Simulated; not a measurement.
Computed results, one entry a study.

### RbCl (Fm-3m): from the cell to its phonons

The structure is cubic, space group Fm-3m (No. 225). Conventional cell: a = 6.698 Å, b = 6.698 Å, c = 6.698 Å, α = 90.00°, β = 90.00°, γ = 90.00°. Nearest to Rb lie 6 Cl at 3.35 Å. Cl has 6 Rb at 3.35 Å nearest. Farther neighbours and most contacts between anions are not listed.

- method: DFT PBE, scalar-relativistic, plane waves, PAW
- program: unnamed code
- settings of one run: cutoff 420 eV, 8×8×8 k-mesh, 4×4×4 q-mesh, fixed occupations
- cost: 4 runs, 100 s in all on 4 threads of Arm Neoverse V1, shared host (the runs of this entry)
- notes: The database entry behind the starting cell differs from later determinations by our own check (about 0.5 % short). With the macroscopic field of the longitudinal modes the top of the zone-centre spectrum lies at 161 cm⁻¹, against 102 cm⁻¹ without it. These are harmonic frequencies at zero temperature: anharmonic shifts, linewidths and thermal expansion are left out.
- space group after relaxation (within 0.01 Å): Fm-3m
- volume per atom: 37.6 Å³
- gap on the k-mesh: 4.84 eV
- highest optical mode at the zone centre (no LO-TO term): 102 cm⁻¹
- top of the zone-centre spectrum with the field: 161 cm⁻¹
- lowest optical zone-centre mode: 102 cm⁻¹
- mean high-frequency dielectric constant: 2.28
- mean static dielectric constant: 5.72
- largest Born charge (third of the trace): 1.17 e
- lowest mode on the q mesh (acoustic modes at Γ apart): 30.6 cm⁻¹
- highest frequency on the path or at a solved wavevector: 161 cm⁻¹
- zero-point energy per atom: 15.8 meV
- heat capacity at 300 K: 24.6 J/(mol atoms K)
- vibrational entropy at 300 K: 49.5 J/(mol atoms K)
- Debye temperature (second moment): 168 K
- imaginary modes on the 4×4×4 q mesh: none

The structure is a minimum as far as tested: no mode is imaginary at the 8 irreducible wavevectors of the 4×4×4 mesh, and the softest away from the acoustic zeros lies at 31 cm⁻¹. Without the field, the optical modes at Γ form one degenerate level at 102 cm⁻¹.

[Hosts, paths, dates, database ids (printed as entryN), source tags and the programs' standing remarks are cut or masked in the printed files.]
